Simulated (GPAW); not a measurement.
# ZnS (Wurtzite-2H): convergence and level of theory in optics, part 2 of 2

Aim: to see which settings the spectrum of ZnS (Wurtzite-2H) depends on, and what each costs. The cell comes from an older database entry, whose edges can differ from later determinations, mostly by under a per cent.

GPAW 26.7.0; DFT, PBE, plane-wave PAW (GPAW data sets), scalar-relativistic, RPA, optical limit.

So far, electronic dielectric constant ε∞, mean over x, y and z (by symmetry where fewer were run): step 4 (dielectric function, RPA) 5.63.

The database entry behind the starting cell differs from later determinations by our own check (about 0.4 % short), so it need not match the best structure at ambient conditions.

### 7. Long-range kernel, α = 0.1 with scissors of 1 eV (continued)

Level of this step: DFT, PBE, plane-wave PAW (GPAW data sets), scalar-relativistic, linear-response TDDFT with the long-range kernel, α = 0.1, optical limit (GPAW).

The Im ε has structure finer than the step of the table below, so its rows give means over 1 eV, whole bins alone (the curve runs from 0 to 28.4 eV). Peaks (eV: height): base run 3.2: 2.43, 3.9: 4.50, 4.8: 7.82, 5.4: 9.06, 5.9: 8.57, 7.0: 8.59; long-range kernel, α = 0.1 with scissors of 1 eV 4.2: 2.63, 4.9: 5.00, 5.8: 8.68, 6.3: 9.66, 6.9: 8.83, 8.0: 8.66.

The runs together. Im ε against photon energy; means over each step:

```tsv
photon energy (eV)	base run	long-range kernel, α = 0.1 with scissors of 1 eV
1	0.0613	0.0312
2	0.497	0.0847
3	1.20	0.552
4	3.13	1.33
5	7.31	3.52
6	6.97	7.98
7	6.93	7.13
8	5.10	6.98
9	3.52	4.98
10	3.03	3.45
11	2.45	2.98
12	1.62	2.39
13	1.23	1.59
14	0.950	1.21
15	0.681	0.940
16	0.545	0.677
17	0.505	0.545
18	0.443	0.507
19	0.468	0.446
20	0.408	0.470
21	0.344	0.411
22	0.310	0.347
23	0.298	0.313
24	0.265	0.303
25	0.228	0.269
26	0.200	0.233
27	0.201	0.204
```

ε∞ along x goes from 5.61 to 5.09 and the centre of weight of the strongest loss peak goes from 18.2 to 19.5 eV, at about the same cost with the bands' step included (this step alone took 22 s, against 22 s). Kernel and scissors change together here, so their effects are mixed. The two runs hold different numbers of directions, so their times don't compare closely.

### 8. Broadening, 0.5 eV

The broadening is typed; it stands in for lifetimes and for the finite mesh, and it sets peak heights.

This step: DFT, PBE, plane-wave PAW (GPAW data sets), scalar-relativistic, RPA, optical limit (GPAW 26.7.0).

Contents of df.py:

```python
from gpaw.response.df import DielectricFunction

df = DielectricFunction('full.gpw', frequencies={'type': 'nonlinear', 'domega0': 0.03, 'omega2': 8},
                        ecut=30,
                        eta=0.5,
                        nbands=56,
                        txt='df.txt')
for direction in ['x']:
    df.get_dielectric_function(xc='RPA', direction=direction, filename=f'df_{direction}.csv')
```

Command:

```bash
$ OMP_NUM_THREADS=1 python df.py
```

The program printed:

```text
Using integrator: PointIntegrator
NonLinearFrequencyDescriptor(from 0.000 to 45.181 eV, 452 points)
Nonperiodic BCs:  [False False False]
Using integrator: PointIntegrator
NonLinearFrequencyDescriptor(from 0.000 to 45.181 eV, 452 points)
Nonperiodic BCs:  [False False False]

Calculating chi0 body with:
    Ground state adapter containing:
    Number of spins: 1
    Number of kpoints: 256
    Number of irreducible kpoints: 78
    Number of completely occupied states: 18
    Number of partially occupied states: 18

    Linear response parametrization:
    q_c: [0.0, 0.0, 0.0]
[...]
Calculating chi0 optical extensions with:
    Ground state adapter containing:
    Number of spins: 1
    Number of kpoints: 256
    Number of irreducible kpoints: 78
    Number of completely occupied states: 18
    Number of partially occupied states: 18

    Linear response parametrization:
    Number of frequency points: 452
    Planewave cutoff: 30.0
    Number of bands: 56
    Number of planewaves: 35
    Broadening (eta): 0.5
Integrating chi0 head and wings.

Symmetries of q_c:
    Direct symmetries (Uq -> q): 2
    Indirect symmetries (TUq -> q): 2
In total 4 allowed symmetries.

78 groups of equivalent kpoints. 69.53125% reduction.

Integral kind: spectral function wings
```

The job ended after 22 s (1 thread of Arm Neoverse V2, shared host; peak memory 0.26 GiB).

This step gave:

| Item | Value |
| --- | --- |
| electronic dielectric constant ε∞ along x | 5.575 |
| centre of weight of the strongest loss peak in the window | 18.41 eV |

The Im ε has structure finer than the step of the table below, so its rows give means over 1 eV, whole bins alone (the curve runs from 0 to 28.4 eV). Peaks (eV: height): base run 3.2: 2.43, 3.9: 4.50, 4.8: 7.82, 5.4: 9.06, 5.9: 8.57, 7.0: 8.59; broadening, 0.5 eV 5.5: 6.75.

The runs together. Table of Im ε by photon energy; means over each step:

```tsv
photon energy (eV)	base run	broadening, 0.5 eV
1	0.0613	0.191
2	0.497	0.645
3	1.20	1.51
4	3.13	3.34
5	7.31	5.98
6	6.97	6.38
7	6.93	6.07
8	5.10	4.83
9	3.52	3.58
10	3.03	2.97
11	2.45	2.39
12	1.62	1.70
13	1.23	1.28
14	0.950	1.01
15	0.681	0.759
16	0.545	0.613
17	0.505	0.542
18	0.443	0.486
19	0.468	0.471
20	0.408	0.422
21	0.344	0.365
22	0.310	0.327
23	0.298	0.305
24	0.265	0.274
25	0.228	0.240
26	0.200	0.215
27	0.201	0.206
```

ε∞ along x goes from 5.61 to 5.58 and the centre of weight of the strongest loss peak goes from 18.2 to 18.4 eV, at about the same cost with the bands' step included (this step alone took 22 s, against 22 s). The two runs hold different numbers of directions, so their times don't compare closely.

### 9. The ladder

Times include the step that made the bands; memory is that of the last step alone.

Times are for 1 thread of Arm Neoverse V2, shared host. The series side by side:

```tsv
no.	run	electronic dielectric constant ε∞ along x	centre of weight of the strongest loss peak in the window (eV)	time	memory (GiB)
1	dielectric function, RPA	5.612	18.17	3.3 min	0.26
2	bootstrap kernel with scissors of 2 eV	5.222	20.56	3.3 min	0.26
3	ALDA kernel	5.769	18.69	3.3 min	0.43
4	long-range kernel, α = 0.1 with scissors of 1 eV	5.095	19.54	3.3 min	0.26
5	broadening, 0.5 eV	5.575	18.41	3.3 min	0.26
```

### 10. Outcome

```
electronic dielectric constant ε∞, mean over x, y and z (by symmetry where fewer were run) (RPA) : 5.63
centre of weight of the strongest loss peak in the window, first axis                            : 18.2 eV
```

ε∞ moves most in “long-range kernel, α = 0.1 with scissors of 1 eV, E ∥ x” (-9 %), “bootstrap kernel with scissors of 2 eV, E ∥ x” (-7 %) and “ALDA kernel, E ∥ x” (+3 %). It changes by under 1 % in “broadening, 0.5 eV, E ∥ x”. On the mesh the gap is 2.24 eV and the least direct gap 2.24 eV. Across the runs of step 9 the electronic dielectric constant ε∞ along x runs from 5.09 (long-range kernel, α = 0.1 with scissors of 1 eV) to 5.77 (ALDA kernel). In the base spectrum excitons and phonon-assisted transitions are missing; PBE gaps are as a rule too small, which pulls the onset down and ε∞ up. Long-range and bootstrap kernels model the attraction of electron and hole only roughly. The curves end at 28 eV, about where the summed bands run out. The mesh misses the corner K of the hexagonal zone, so gaps read from it can be too wide where band edges lie there. In this version of GPAW the matrix elements of the optical limit are incomplete, which can lower ε − 1 by up to a tenth where first-row anions or d states rule, and shift it by more in d metals. In the base run the sum runs over mesh points 0.25 Å⁻¹ apart with no interpolation, so peaks are partly noise of the mesh and static values carry its error. Besides steps told in other documents, this task had 1 run with a known fault of program or setting; those not told in a step above aren't shown.

[Machine, clock and banner lines and Python warnings are left out of the logs.]

[Logs are printed without paths, hosts, clocks, repeated set-up lines and the standing remarks that a program may print on its own settings, such as how far it seeks lower states.]

[Hosts, paths, dates, database ids (printed as entryN), source tags and the programs' standing remarks are cut or masked in the printed files.]
